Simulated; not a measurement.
# Magnetic state of BaMn2Sb2 from several starts, part 2 of 2

Does BaMn2Sb2 prefer parallel or opposed moments?

Plane-wave spin-polarised DFT; first run at PBE; each input names its own settings.

So far, largest site moment (μB): step 2 (start 1: ferro ++) 3.58; step 3 (order 2, typed as antiferro q=(0,0,1/2) +−−+) 3.65; step 4 (start 3: antiferro q=(1/2,1/2,1/2) +−−+) 3.64; step 5 (start 4: antiferro +−) 3.66.

In doubt: warnings of the run leave room for a lower electronic state (steps 6, 7), so energies may not be the lowest and differences between runs may mislead; couplings from runs with rigid moments are approximate, which bears on exchange couplings and what follows from them.

## Step 6: Run 5 (antiferro q=(0,1/2,0) +−+−)

Level of this step: PBE; plane-wave spin-polarised DFT, collinear, default PAW files, self-consistent single point.

This order needs a doubled cell of 10 atoms.

File input.yaml:

```yaml
crystal:
  lattice:
    - [-2.265153, 2.265153, 6.471912]
    - [4.530306, -4.530306, 12.943824]
    - [2.265153, 2.265153, -6.471912]
  atoms:
    - { symbol: Ba, position: [0.0, 0.0, 0.0] }
    - { symbol: Ba, position: [0.0, 0.5, 0.0] }
    - { symbol: Mn, position: [0.75, 0.125, 0.5], spin: 3.5 }
    - { symbol: Mn, position: [0.75, 0.625, 0.5], spin: -3.5 }
    - { symbol: Mn, position: [0.25, 0.375, 0.5], spin: 3.5 }
    - { symbol: Mn, position: [0.25, 0.875, 0.5], spin: -3.5 }
    - { symbol: Sb, position: [0.636233, 0.3181165, 0.0] }
    - { symbol: Sb, position: [0.636233, 0.8181165, 0.0] }
    - { symbol: Sb, position: [0.363767, 0.1818835, 0.0] }
    - { symbol: Sb, position: [0.363767, 0.6818835, 0.0] }
magnetization:
  spin_polarized: true
kpoints:
  mp_grid: { grid: [10, 5, 10] }
hamiltonian:
  xc: pbe
scf:
  occupations: { method: fermi_dirac, width: 0.1 }
checkpoint:
  write: ground.run
  compress: false
  write_wavefunctions: false
  write_every: 100000
```

On the command line:

```bash
dft run input.yaml --threads 4 --pin off --max-ram 8192MiB --backend cpu --events-out ev --progress --plain --runs-dir out
```

Numbers of over 12 decimals in the logs are rounded to 6 here.

What it wrote:

```text
[...]
Crystal: 10 atoms, lattice volume = 265.655 Å³
Basis set: ecut = 420 eV, 5169 PW (Γ), FFT grids on a1+a3, a2+2a3, a3
Bands: 93, of which v1, the nominal top of the filled ones, is band 70 counted from 1 (69 counted from 0)
Symmetry: 4 space group operations
[...]
k-points: 141 of 500
[...]
Starting moments: Σ|m| = 14 μB on 4 of 10 sites
[...]
Free energy (F): -53435.915883 eV
[...]
Internal energy: -53435.714668 eV  (E = F + TS)
E sigma→0 (E₀):  -53435.815275 eV
Entropy (-TS):   -0.201214 eV (-20.121 meV/atom)
Fermi energy:    10.741217 eV
[...]
[key lines of the parts left out:]
SCF converged after 13 iterations
Magnetization: 0.0000 μB (70.0000 up, 70.0000 down)
```

Elapsed: 2 min, on 4 threads of Arm Neoverse V1, shared host; peak memory 3.7 GiB.

The run ends antiferromagnetic, with moments up to 3.64 μB, 38.3 meV an atom below the first run in free energy.

## Step 7: Start 6: antiferro q=(1/2,1/2,1/2) +−+−

This order needs a doubled cell of 10 atoms.

input.yaml, the sections that differ from step 6:

```yaml
crystal:
  lattice:
    - [-4.530306, 4.530306, 12.943824]
    - [0.0, 0.0, 12.943824]
    - [0.0, 4.530306, 0.0]
  atoms:
    - { symbol: Ba, position: [0.0, 0.0, 0.0] }
    - { symbol: Ba, position: [0.5, 0.0, 0.0] }
    - { symbol: Mn, position: [0.0, 0.25, 0.5], spin: 3.5 }
    - { symbol: Mn, position: [0.5, 0.25, 0.5], spin: -3.5 }
    - { symbol: Mn, position: [0.5, 0.75, 0.5], spin: 3.5 }
    - { symbol: Mn, position: [0.0, 0.75, 0.5], spin: -3.5 }
    - { symbol: Sb, position: [0.0, 0.636233, 0.0] }
    - { symbol: Sb, position: [0.5, 0.636233, 0.0] }
    - { symbol: Sb, position: [0.0, 0.363767, 0.0] }
    - { symbol: Sb, position: [0.5, 0.363767, 0.0] }
kpoints:
  mp_grid: { grid: [5, 10, 10] }
# magnetization, hamiltonian, scf, checkpoint: as in step 6
```

What it wrote:

```text
[...]
Crystal: 10 atoms, lattice volume = 265.655 Å³
Basis set: ecut = 420 eV, 5195 PW (Γ), FFT grids on a1−a2−a3, a2, a3
Bands: 93, of which v1, the nominal top of the filled ones, is band 70 counted from 1 (69 counted from 0)
Symmetry: 16 space group operations
[...]
k-points: 63 of 500
[...]
Starting moments: Σ|m| = 14 μB on 4 of 10 sites
[...]
Free energy (F): -53435.439777 eV
[...]
Internal energy: -53435.136171 eV  (E = F + TS)
E sigma→0 (E₀):  -53435.287974 eV
Entropy (-TS):   -0.303606 eV (-30.361 meV/atom)
Fermi energy:    10.674152 eV
[...]
[key lines of the parts left out:]
SCF converged after 14 iterations
Magnetization: 0.0000 μB (70.0000 up, 70.0000 down)
```

It took 67 s on 4 threads; peak memory 2.2 GiB; 4.4 min of CPU time.

The run ends antiferromagnetic, with moments up to 3.59 μB, 9.35 meV an atom above the first run in free energy.

## Step 8: Energies of the orders

Lowest of the starts tried; no proof of the ground state. Ranking, by row:

```
                   typed order        final state  order kept  energy over the lowest (meV an atom)  energy (meV a magnetic atom)  largest moment (μB)  net moment (μB a cell)  atoms
                  antiferro +-  antiferromagnetic         yes                                     0                             0                3.663                       0      5
antiferro q=(1/2,1/2,1/2) +--+  antiferromagnetic         yes                                  8.16                          20.4                3.643                       0     10
    antiferro q=(0,0,1/2) +--+  antiferromagnetic         yes                                  35.3                         88.26                3.647                       0     10
    antiferro q=(0,1/2,0) +-+-  antiferromagnetic         yes                                 47.28                         118.2                3.637                       0     10
                      ferro ++      ferromagnetic         yes                                 85.55                         213.9                3.581                   7.577      5
antiferro q=(1/2,1/2,1/2) +-+-  antiferromagnetic         yes                                 94.89                         237.2                3.589                       0     10
```

## Step 9: Do the couplings give these energies?

Couplings from a run on the lowest state (rigid moments), the nearest shells, then any above a tenth of the largest J:

| pair | distance (Å) | mean J (meV) | range within the shell (meV) |
| --- | --- | --- | --- |
| Mn–Mn | 3.20 | -36.1 | 0 |
| Mn–Mn | 4.53 | -10.4 | 0 |
| Mn–Mn | 6.41 | -0.768 | 0 |
| Mn–Mn | 6.47 | 0.0821 | 0 |
| Mn–Mn | 7.16 | 0.558 | 0 |
| Mn–Mn | 7.22 | 0.780 | 0 |
| Mn–Mn | 7.90 | -0.832 | 2.2 |
| Mn–Mn | 9.06 | 0.292 | 0 |

With E = −Σ J e·e over ordered pairs, summed pair by pair out to 11.55 Å, the orders cost (meV a magnetic atom):

| typed order | self-consistent | from the couplings |
| --- | --- | --- |
| antiferro +- | 0.0 | 0.0 |
| antiferro q=(1/2,1/2,1/2) +--+ | 20.4 | 23.7 |
| antiferro q=(0,0,1/2) +--+ | 88.3 | 76.9 |
| antiferro q=(0,1/2,0) +-+- | 118.2 | 112.6 |
| ferro ++ | 213.9 | 289.4 |
| antiferro q=(1/2,1/2,1/2) +-+- | 237.2 | 296.2 |

## Step 10: Results

```yaml
lowest_state_found: antiferromagnetic (typed antiferro +−)
largest_site_moment_in_that_state: 3.66 μB
net_moment_a_cell_in_that_state: 0 μB
next_state: antiferromagnetic, 20.4 meV a magnetic atom higher
```

In words: Of the runs that finished, the antiferromagnetic state from the start «antiferro +−» lies lowest, with moments up to 3.66 μB, 20 meV a magnetic atom below the next, another antiferromagnetic state. The moments on Mn change by no more than 3 % between the orders, so they keep their size. The couplings rank the orders as the self-consistent runs do; the largest miss is 75.6 meV, on an order at 214 meV. These are free energies at a smearing of 0.1 eV; extrapolated to zero width the step to the next state is 31.8 meV a magnetic atom.

Caveats: Only free energies at a smearing of 0.1 eV are compared; with states at the Fermi level the differences shift at zero width. Only 6 distinct end states were reached, which is no proof of the ground state: further patterns and wavevectors are not in the ranking. The cell is a computed entry of a database, at its computed volume; whether it is the phase that this substance takes at low temperature was not checked, so the results belong to this structure alone.

[Logs and program files are shortened in this print: banners, set-up blocks, solver, clock and traceback lines can be left out without a mark of their own.]

[Logs are printed without paths, hosts, clocks, repeated set-up lines and the standing remarks that a program may print on its own settings, such as how far it seeks lower states.]

[Hosts, paths, dates, database ids (printed as entryN), source tags and the programs' standing remarks are cut or masked in the printed files.]

[Where a cell is said to come from a database of computed structures, the database is the Materials Project.]
